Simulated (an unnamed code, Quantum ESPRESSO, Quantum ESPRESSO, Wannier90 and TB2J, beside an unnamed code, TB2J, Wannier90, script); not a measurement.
# TiAu: exchange couplings from Wannier functions

Aim: the exchange couplings of TiAu from a Wannier model by TB2J, checked against a sum over the plane-wave states themselves.

Method: PBE, plane waves, collinear spins, in Quantum ESPRESSO, Wannier90 and TB2J, beside the unnamed code.

This account leaves out most program logs.

In doubt: couplings from runs with rigid moments are approximate, which would bear on exchange couplings and what follows from them.

## Step 1: Set-up

It takes space group Pmma (No. 51, orthorhombic). The conventional cell has a = 4.615 Å, b = 2.955 Å, c = 4.948 Å, α = 90.00°, β = 90.00°, γ = 90.00°. Ti has 8 Au at 2.83 to 2.90 Å and 4 Ti at 2.91 to 2.96 Å nearest. Nearest to Au lie 8 Ti at 2.83 to 2.90 Å and 4 Au at 2.89 to 2.96 Å. Farther neighbours are not listed.

The cell is taken from the Materials Project. The cell comes from a database of computed structures and need not be a phase that has been made.

## Step 2: The magnetic state

Isotropic couplings come from the two spin channels of a collinear state, so this run has no spin–orbit coupling. It also sets the energy scale for the windows.

Starting order: parallel moments.

File scf.in:

```
&control
  calculation = 'scf', prefix = 'w', outdir = './tmp', pseudo_dir = './pseudo'
/
&system
  ibrav = 0, nat = 4, ntyp = 2
  ecutwfc = 63
  occupations = 'smearing', smearing = 'mp', degauss = 0.009996
  nbnd = 55
  nspin = 2
  starting_magnetization(1) = 0.125
/
&electrons
  conv_thr = 1e-09, mixing_beta = 0.1, mixing_mode = 'plain', electron_maxstep = 100
/
CELL_PARAMETERS angstrom
 4.61507137 0.00000000 0.00000000
 0.00000000 2.95519440 0.00000000
 0.00000000 0.00000000 4.94751300
ATOMIC_SPECIES
 Ti 1.0 Ti.upf
 Au 1.0 Au.upf
ATOMIC_POSITIONS crystal
 Ti 0.25000000 0.00000000 0.82019051
 Ti 0.75000000 0.00000000 0.17980949
 Au 0.25000000 0.50000000 0.32411048
 Au 0.75000000 0.50000000 0.67588952
K_POINTS automatic
 4 6 4 0 0 0
```

Command:

```bash
OMP_NUM_THREADS=1 mpirun -n 2 pw.x -nk 2 -in scf.in > scf.out
```

Numbers from this step:

```yaml
fermi_energy: 17.72 eV
magnetization: 1.76 μB
absolute_magnetization: 1.82 μB
```

Spin moment in the sphere by atom:

```
atom  spin moment in the sphere (μB)
 Ti1                           0.717
 Ti2                           0.717
 Au3                           0.018
 Au4                           0.018
```

The run ends ferromagnetic, in the typed pattern.

## Step 3: States on the Wannier mesh

This interface needs every point of a uniform mesh, without symmetry, and many empty states for the outer window.

File nscf.in:

```
&control
  calculation = 'nscf', prefix = 'w', outdir = './tmp', pseudo_dir = './pseudo', verbosity = 'low'
/
&system
  ibrav = 0, nat = 4, ntyp = 2
  ecutwfc = 63
  occupations = 'smearing', smearing = 'mp', degauss = 0.009996
  nbnd = 90
  nspin = 2
  starting_magnetization(1) = 0.125
  nosym = .true., noinv = .true.
/
&electrons
  conv_thr = 1e-09, mixing_beta = 0.1, mixing_mode = 'plain', electron_maxstep = 100, diago_full_acc = .true.
/
CELL_PARAMETERS angstrom
 4.61507137 0.00000000 0.00000000
 0.00000000 2.95519440 0.00000000
 0.00000000 0.00000000 4.94751300
ATOMIC_SPECIES
 Ti 1.0 Ti.upf
 Au 1.0 Au.upf
ATOMIC_POSITIONS crystal
 Ti 0.25000000 0.00000000 0.82019051
 Ti 0.75000000 0.00000000 0.17980949
 Au 0.25000000 0.50000000 0.32411048
 Au 0.75000000 0.50000000 0.67588952
K_POINTS crystal
36
 0.0000000000 0.0000000000 0.0000000000 0.02777778
 0.0000000000 0.0000000000 0.3333333333 0.02777778
 0.0000000000 0.0000000000 0.6666666667 0.02777778
 ... (the rest of the uniform mesh)
```

Command:

```bash
OMP_NUM_THREADS=1 mpirun -n 2 pw.x -nk 2 -in nscf.in > nscf.out
```

## Step 4: The interface to Wannier90, spin up

Overlaps and projections are written for Wannier90; the same call with spin_component = 'down' serves the other channel.

File pw2wan.in:

```
&inputpp
  outdir = './tmp', prefix = 'w', seedname = 'w_up'
  write_mmn = .true., write_amn = .true., spin_component = 'up'
/
```

Command:

```bash
OMP_NUM_THREADS=1 mpirun -n 2 pw2wannier90.x -in pw2wan.in > pw2wannier90_up.out
```

## Step 5: Wannier90, spin up

Wannier90 first disentangles the subspace, then fixes the gauge.

File w_up.win:

```
num_wann = 36
num_bands = 74
exclude_bands = 1-16
dis_win_max = 58.25
dis_froz_max = 19.72
dis_num_iter = 200
dis_conv_tol = 1e-7
dis_mix_ratio = 0.8
num_iter = 100
conv_tol = 1e-6
conv_window = 4
num_print_cycles = 50
guiding_centres = true
write_hr = true
write_xyz = true
begin projections
f=0.250000,0.000000,0.820191:s;p;d
f=0.750000,0.000000,0.179809:s;p;d
f=0.250000,0.500000,0.324110:s;p;d
f=0.750000,0.500000,0.675890:s;p;d
end projections
begin unit_cell_cart
ang
 4.61507137 0.00000000 0.00000000
 0.00000000 2.95519440 0.00000000
 0.00000000 0.00000000 4.94751300
end unit_cell_cart
begin atoms_frac
Ti 0.25000000 0.00000000 0.82019051
Ti 0.75000000 0.00000000 0.17980949
Au 0.25000000 0.50000000 0.32411048
Au 0.75000000 0.50000000 0.67588952
end atoms_frac
mp_grid = 3 4 3
begin kpoints
 0.0000000000 0.0000000000 0.0000000000
 0.0000000000 0.0000000000 0.3333333333
 0.0000000000 0.0000000000 0.6666666667
 ... (the rest of the uniform mesh)
end kpoints
```

Command:

```bash
OMP_NUM_THREADS=1 mpirun -n 2 wannier90.x w_up > wannier90_up.out
```

Wannier90's subspace iteration was stopped at its cap, which is common practice; the check of the interpolation is the first test of the model.

Numbers from this step:

```yaml
gauge_invariant_spread: 26.96 Å²
diagonal_spread: 0.007631 Å²
off_diagonal_spread: 7.953 Å²
total_spread: 34.92 Å²
```

Interpolated by postw90 (geninterp) along a path through the zone, the model misses the run's bands near the Fermi energy by 9.7 meV r.m.s. (44 meV at most).

## Step 6: Subspace and localisation, spin down

w_dn.win is the same file as w_up.win; the overlaps are those of the other spin channel.

Command:

```bash
OMP_NUM_THREADS=1 mpirun -n 2 wannier90.x w_dn > wannier90_dn.out
```

Wannier90's subspace iteration was stopped at its cap, which is common practice; the check of the interpolation is the first test of the model.

Numbers from this step:

```yaml
gauge_invariant_spread: 27.21 Å²
diagonal_spread: 0.009095 Å²
off_diagonal_spread: 7.286 Å²
total_spread: 34.50 Å²
```

Interpolated by postw90 (geninterp) along a path through the zone, the model misses the run's bands near the Fermi energy by 11 meV r.m.s. (54 meV at most).

## Step 7: Couplings by TB2J, mesh 3×5×3

TB2J builds Green's functions from the two spin models and rotates the on-site exchange splitting of each magnetic atom.

Command:

```bash
OMP_NUM_THREADS=1 wann2J.py --posfile POSCAR --efermi 17.7180 --kmesh 3 5 3 --elements Ti --prefix_up w_up --prefix_down w_dn --emin -10.0 --nz 60 --rcut 8 --np 1 --output_path TB2J_results > tb2j.out
```

exchange.out, its first lines:

```text
==========================================================================================
Information:
Exchange parameters generated by TB2J 0.9.22
 Input from collinear Wannier90 data.
 Tight binding data from ./.
 Prefix of wannier function files:w_up and w_dn.
Warning: Please check if the noise level of Wannier function Hamiltonian to make sure it is much smaller than the exchange values.

Wannier90 WS interpolation: global ndegen Wigner-Seitz weights (scheme 1).

==========================================================================================
Cell (Angstrom):
4.61507137  0.00000000  0.00000000
0.00000000  2.95519440  0.00000000
0.00000000  0.00000000  4.94751300

==========================================================================================
Atoms:
(Note: charge and magmoms only count the wannier functions.)
Atom number        x             y             z       w_charge  w_magmom
Ti1             1.15376784    0.00000000    4.05790321    3.6752    0.9512
Ti2             3.46130353    0.00000000    0.88960979    3.6755    0.9521
Au1             1.15376784    1.47759720    1.60354081   11.3120    0.0015
Au2             3.46130353    1.47759720    3.34397219   11.3124    0.0012
Total                                                    29.9750    1.9060

==========================================================================================
Orbitals used in decomposition:
The name of the orbitals for the decomposition:
Ti1 : ['orb_1', 'orb_2', 'orb_3', 'orb_4', 'orb_5', 'orb_6', 'orb_7', 'orb_8', 'orb_9']
Ti2 : ['orb_1', 'orb_2', 'orb_3', 'orb_4', 'orb_5', 'orb_6', 'orb_7', 'orb_8', 'orb_9']

==========================================================================================
Exchange:
    i      j          R        J_iso(meV)          vector          distance(A)
----------------------------------------------------------------------------------------
   Ti1   Ti2   ( -1,   0,   1) -37.4199   (-2.308,  0.000,  1.779)  2.914
J_iso: -37.4199
Combined J tensor (meV) [J = Jiso*I + DMI_antisymmetric + Jani_symmetric]:
[[-37.42   0.     0.  ]
 [  0.   -37.42   0.  ]
 [  0.     0.   -37.42]]
----------------------------------------------------------------------------------------
   Ti2   Ti1   (  1,   0,  -1) -37.4199   ( 2.308,  0.000, -1.779)  2.914
J_iso: -37.4199
Combined J tensor (meV) [J = Jiso*I + DMI_antisymmetric + Jani_symmetric]:
[[-37.42   0.     0.  ]
 [  0.   -37.42   0.  ]
 [  0.     0.   -37.42]]
----------------------------------------------------------------------------------------
   Ti2   Ti1   (  0,   0,  -1) -21.4633   (-2.308,  0.000, -1.779)  2.914
J_iso: -21.4633
Combined J tensor (meV) [J = Jiso*I + DMI_antisymmetric + Jani_symmetric]:
[[-21.463   0.      0.   ]
 [  0.    -21.463   0.   ]
 [  0.      0.    -21.463]]
----------------------------------------------------------------------------------------
   Ti1   Ti2   (  0,   0,   1) -21.4633   ( 2.308,  0.000,  1.779)  2.914
J_iso: -21.4633
Combined J tensor (meV) [J = Jiso*I + DMI_antisymmetric + Jani_symmetric]:
```

## Step 8: Couplings by TB2J, mesh 5×9×5

A finer mesh tests the convergence of the sums.

Command:

```bash
OMP_NUM_THREADS=1 wann2J.py --posfile POSCAR --efermi 17.7180 --kmesh 5 9 5 --elements Ti --prefix_up w_up --prefix_down w_dn --emin -10.0 --nz 60 --rcut 8 --np 1 --output_path TB2J_results > tb2j.out
```

From the coarser to the finer mesh the mean of the nearest shell goes from -29.4 to -47.7 meV, so these sums are not converged.

## Step 9: The force theorem without a model

The same theorem can be summed over the plane-wave states with the whole exchange field, which needs no model and serves as the reference.

File input.yaml:

```yaml
crystal:
  lattice:
    - [4.61507137, 0.0, 0.0]
    - [0.0, 2.9551944, 0.0]
    - [0.0, 0.0, 4.947513]
  atoms:
    - { symbol: Ti, position: [0.25, 0.0, 0.82019051], spin: 1.0 }
    - { symbol: Ti, position: [0.75, 0.0, 0.17980949], spin: 1.0 }
    - { symbol: Au, position: [0.25, 0.5, 0.32411048] }
    - { symbol: Au, position: [0.75, 0.5, 0.67588952] }
magnetization:
  spin_polarized: true
kpoints:
  mp_grid: { grid: [4, 6, 4] }
scf:
  occupations: { method: fermi_dirac, width: 0.1 }
  max_iter: 120
hamiltonian:
  xc: pbe
output:
  eigenstates:
    nscf_kmesh: { grid: [6, 9, 5] }
    top_band: c93
    exchange_couplings: { magnetic: [{ species: Ti }], moments: rigid }
```

Command:

```bash
dft run input.yaml --threads 2 --pin off --max-ram 5120MiB --backend cpu --events-out ev --progress --plain --runs-dir out
```

The job ended after 56 s (2 threads; peak memory 0.77 GiB; 1.8 min of CPU time).

Both sets by shell (meV; means, or a range where the pairs of a shell differ clearly):

```
 pair  distance (Å)  pairs            TB2J  without a model
Ti-Ti         2.914      4  -56.1 to -39.4             24.4
Ti-Ti         2.955      4  -7.21 to -5.53             10.5
Ti-Ti         3.920      4  -18.2 to -16.9           -0.152
Ti-Ti         4.150      8   -3.76 to 8.02            -1.06
Ti-Ti         4.615      4           -1.76            0.675
Ti-Ti         4.909      8   -3.45 to 2.99          -0.0637
Ti-Ti         4.948      4            5.71           -0.423
Ti-Ti         5.480      8  -0.163 to 2.29           -0.121
```

## Step 10: What came out

```
J of Ti-Ti at 2.914 Å, TB2J (E = −Σ J e·e, ordered pairs) : -56.1 to -39.4 meV
J of Ti-Ti at 2.914 Å, without a model                    : 24.4 meV
r.m.s. difference over the listed pairs                   : 291 % of the reference
```

For the strongest shell of the reference, Ti-Ti at 2.914 Å, TB2J gives -56.1 to -39.4 meV and the sum without a model 24.4 meV; over all listed pairs the two differ by 291 % of the reference (r.m.s.). Bonds that the symmetry of this state makes equal differ in TB2J by up to 30 % of its largest coupling, so the Wannier model or TB2J's handling of it breaks the symmetry, and the couplings can't be used. TB2J takes the on-site part of the exchange splitting and leaves out spin-dependent hoppings, so its couplings hang on the Wannier functions; known faults of TB2J with misplaced Wannier centres can add to a miss. The reference is free of that choice, but its convergence in the mesh wasn't tested. Potentials (norm-conserving and PAW), meshes and smearings (0.136 and 0.1 eV) differ too, and the largest site moments are 0.72 and 0.67 μB. Both rotate rigid moments at a frozen potential, which can miss size and sign. The typed state was kept; it was not shown to be the lowest, and a real sample may order otherwise.

[Logs and program files are shortened in this print: banners, set-up blocks, solver, clock and traceback lines can be left out without a mark of their own.]

[Logs are printed without paths, hosts, clocks, repeated set-up lines and the standing remarks that a program may print on its own settings, such as how far it seeks lower states.]

[Hosts, paths, dates, database ids (printed as entryN), source tags and the programs' standing remarks are cut or masked in the printed files.]

[Where a cell is said to come from a database of computed structures, the database is the Materials Project.]

[Lattice constants of own cells that a recipe calls measured were typed without a cited source.]

[This study's Quantum ESPRESSO runs used version 7.5.]
